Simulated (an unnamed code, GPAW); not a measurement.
# Cost against accuracy in the optics of Zr3ScN (model structure), part 2 of 2

Settings are changed, step by step, from a base run on Zr3ScN (model structure). The cell was made here by substitution or stacking, whether or not such a phase is known. It was built so: All Al replaced by Sc and Ti replaced by Zr in the Pm-3m structure of Ti3AlN. The cell is first relaxed with the unnamed code.

GPAW 26.7.0; DFT, LDA, plane-wave PAW (GPAW data sets), scalar-relativistic, RPA, optical limit.

So far. Step 3 (Ground state): There are states at the Fermi level within the smearing, so the occupations stay smeared and the carriers get a Drude term.

**8. A changed input**

In this try the input is made faulty on purpose, to show what that does.

The input, df.py:

```python
from gpaw.response.df import DielectricFunction

df = DielectricFunction('full.gpw', frequencies={'type': 'nonlinear', 'domega0': 0.03, 'omega2': 8},
                        ecut=30,
                        eta=2.0,
                        nbands=57,
                        rate=0.05,
                        txt='df.txt')
for direction in ['x']:
    df.get_dielectric_function(xc='RPA', direction=direction, filename=f'df_{direction}.csv')
```

Command:

```console
$ OMP_NUM_THREADS=1 python df.py
```

Output:

```text
Using integrator: PointIntegrator
NonLinearFrequencyDescriptor(from 0.000 to 67.765 eV, 502 points)
Nonperiodic BCs:  [False False False]
Using integrator: PointIntegrator
NonLinearFrequencyDescriptor(from 0.000 to 67.765 eV, 502 points)
Nonperiodic BCs:  [False False False]
Using integrator: PointIntegrator

Calculating chi0 body with:
    Ground state adapter containing:
    Number of spins: 1
    Number of kpoints: 512
    Number of irreducible kpoints: 35
    Number of completely occupied states: 23
    Number of partially occupied states: 30

    Linear response parametrization:
    q_c: [0.0, 0.0, 0.0]
    Number of frequency points: 502
    Planewave cutoff: 30.0
    Number of bands: 57
    Number of planewaves: 27
    Broadening (eta): 2.0

Integrating chi0 body.

Symmetries of q_c:
    Direct symmetries (Uq -> q): 48
    Indirect symmetries (TUq -> q): 0
In total 48 allowed symmetries.

35 groups of equivalent kpoints. 93.1640625% reduction.

Integral kind: spectral function

Calculating chi0 optical extensions with:
    Ground state adapter containing:
    Number of spins: 1
    Number of kpoints: 512
    Number of irreducible kpoints: 35
    Number of completely occupied states: 23
    Number of partially occupied states: 30

    Linear response parametrization:
    Number of frequency points: 502
    Planewave cutoff: 30.0
    Number of bands: 57
    Number of planewaves: 27
    Broadening (eta): 2.0
Integrating chi0 head and wings.

Symmetries of q_c:
    Direct symmetries (Uq -> q): 48
    Indirect symmetries (TUq -> q): 0
In total 48 allowed symmetries.

35 groups of equivalent kpoints. 93.1640625% reduction.

Integral kind: spectral function wings

Calculating drude chi0 with:
    Number of frequency points:502
    Plasma frequency decay rate: 0.05 eV

    Ground state adapter containing:
    Number of spins: 1
    Number of kpoints: 512
    Number of irreducible kpoints: 35
    Number of completely occupied states: 23
    Number of partially occupied states: 30

Symmetries of q_c:
    Direct symmetries (Uq -> q): 48
    Indirect symmetries (TUq -> q): 0
In total 48 allowed symmetries.

35 groups of equivalent kpoints. 93.1640625% reduction.

Integral kind: intraband
Plasma frequency:
[[4.35-0.j 0.  +0.j 0.  +0.j]
 [0.  +0.j 4.35-0.j 0.  +0.j]
 [0.  +0.j 0.  +0.j 4.35-0.j]]
```

The run finished. A setting was moved off its sound value on purpose, so it serves as a test and not as the result.

The fault put into the input: a broadening of electronvolts.

The base run's input doesn't have this fault.

The Im ε has structure finer than the step of the table below, so its rows give means over 0.5 eV, whole bins alone (the curve runs from 0.305 to 15.7 eV). Peaks (eV: height): sound run 1.77: 25.4, 2.94: 19.6.

The runs together. Table of Im ε by photon energy; means over each step:

```
photon energy (eV)  sound run  this run
               1.0       30.0      8.13
               1.5       19.5      8.00
               2.0       16.4      8.23
               2.5       16.4      8.17
               3.0       16.5      7.85
               3.5       11.8      7.36
               4.0       8.61      6.77
               4.5       6.25      6.18
               5.0       6.15      5.63
               5.5       6.05      5.15
               6.0       5.02      4.73
               6.5       3.96      4.37
               7.0       4.40      4.05
               7.5       4.76      3.76
               8.0       4.35      3.49
               8.5       3.56      3.22
               9.0       3.02      2.96
               9.5       2.93      2.71
              10.0       2.28      2.47
              10.5       2.03      2.25
              11.0       1.62      2.06
              11.5       1.42      1.89
              12.0       1.47      1.75
              12.5       1.46      1.62
              13.0       1.77      1.51
              13.5       1.32      1.40
              14.0       1.19      1.29
              14.5       1.15      1.18
              15.0      0.913      1.08
```

**9. Local-field cutoff, 20 eV**

Local fields come from the short-wavelength part of the response; the cutoff sets how many plane waves describe it.

df.py, as its differences from that of step 8:

```diff
@@ -3,4 +3,4 @@
 df = DielectricFunction('full.gpw', frequencies={'type': 'nonlinear', 'domega0': 0.03, 'omega2': 8},
-                        ecut=30,
-                        eta=2.0,
+                        ecut=20,
+                        eta=0.05,
                         nbands=57,
```

Command:

```console
$ OMP_NUM_THREADS=1 python df.py
```

Output:

```text
Using integrator: PointIntegrator
NonLinearFrequencyDescriptor(from 0.000 to 67.765 eV, 502 points)
Nonperiodic BCs:  [False False False]
Using integrator: PointIntegrator
NonLinearFrequencyDescriptor(from 0.000 to 67.765 eV, 502 points)
Nonperiodic BCs:  [False False False]
Using integrator: PointIntegrator

Calculating chi0 body with:
    Ground state adapter containing:
    Number of spins: 1
    Number of kpoints: 512
    Number of irreducible kpoints: 35
    Number of completely occupied states: 23
    Number of partially occupied states: 30

[...]
Integral kind: spectral function wings

Calculating drude chi0 with:
    Number of frequency points:502
    Plasma frequency decay rate: 0.05 eV

    Ground state adapter containing:
    Number of spins: 1
    Number of kpoints: 512
    Number of irreducible kpoints: 35
    Number of completely occupied states: 23
    Number of partially occupied states: 30

Symmetries of q_c:
    Direct symmetries (Uq -> q): 48
    Indirect symmetries (TUq -> q): 0
In total 48 allowed symmetries.

35 groups of equivalent kpoints. 93.1640625% reduction.

Integral kind: intraband
Plasma frequency:
[[4.35-0.j 0.  +0.j 0.  +0.j]
 [0.  +0.j 4.35-0.j 0.  +0.j]
 [0.  +0.j 0.  +0.j 4.35-0.j]]
```

The local-field cutoff is low, so local fields may not be converged.

The Im ε has structure finer than the step of the table below, so its rows give means over 0.5 eV, whole bins alone (the curve runs from 0.305 to 15.7 eV). Peaks (eV: height): base run 1.77: 25.4, 2.94: 19.6; local-field cutoff, 20 eV 1.77: 25.4, 2.94: 19.6.

The runs together. Im ε against photon energy; means over each step:

```
photon energy (eV)  base run  local-field cutoff, 20 eV
               1.0      30.0                       30.0
               1.5      19.5                       19.5
               2.0      16.4                       16.4
               2.5      16.4                       16.4
               3.0      16.5                       16.5
               3.5      11.8                       11.8
               4.0      8.61                       8.46
               4.5      6.25                       6.12
               5.0      6.15                       6.08
               5.5      6.05                       6.01
               6.0      5.02                       4.96
               6.5      3.96                       3.94
               7.0      4.40                       4.38
               7.5      4.76                       4.72
               8.0      4.35                       4.31
               8.5      3.56                       3.54
               9.0      3.02                       3.02
               9.5      2.93                       2.94
              10.0      2.28                       2.27
              10.5      2.03                       1.99
              11.0      1.62                       1.59
              11.5      1.42                       1.40
              12.0      1.47                       1.46
              12.5      1.46                       1.45
              13.0      1.77                       1.74
              13.5      1.32                       1.30
              14.0      1.19                       1.18
              14.5      1.15                       1.11
              15.0     0.913                      0.881
```

**10. Summary of results**

In words: The carriers' damping of 0.05 eV is typed, not computed; it shapes the response at the lowest energies. The curves end at 16 eV, about where the summed bands run out. In this version of GPAW the matrix elements of the optical limit are incomplete, which can lower ε − 1 by up to a tenth where first-row anions or d states rule, and shift it by more in d metals. GPAW's carrier term has the form −ωp²/(ω + i·rate)², which damps like twice the rate and fails at low energy, so the curves leave the lowest energies out. In the base run the sum runs over mesh points 0.18 Å⁻¹ apart with no interpolation, so peaks are partly noise of the mesh, and the Drude plasma energy, a sum over the Fermi surface, isn't converged.

[Machine, clock and banner lines and Python warnings are left out of the logs.]

[Logs are printed without paths, hosts, clocks, repeated set-up lines and the standing remarks that a program may print on its own settings, such as how far it seeks lower states.]

[Hosts, paths, dates, database ids (printed as entryN), source tags and the programs' standing remarks are cut or masked in the printed files.]
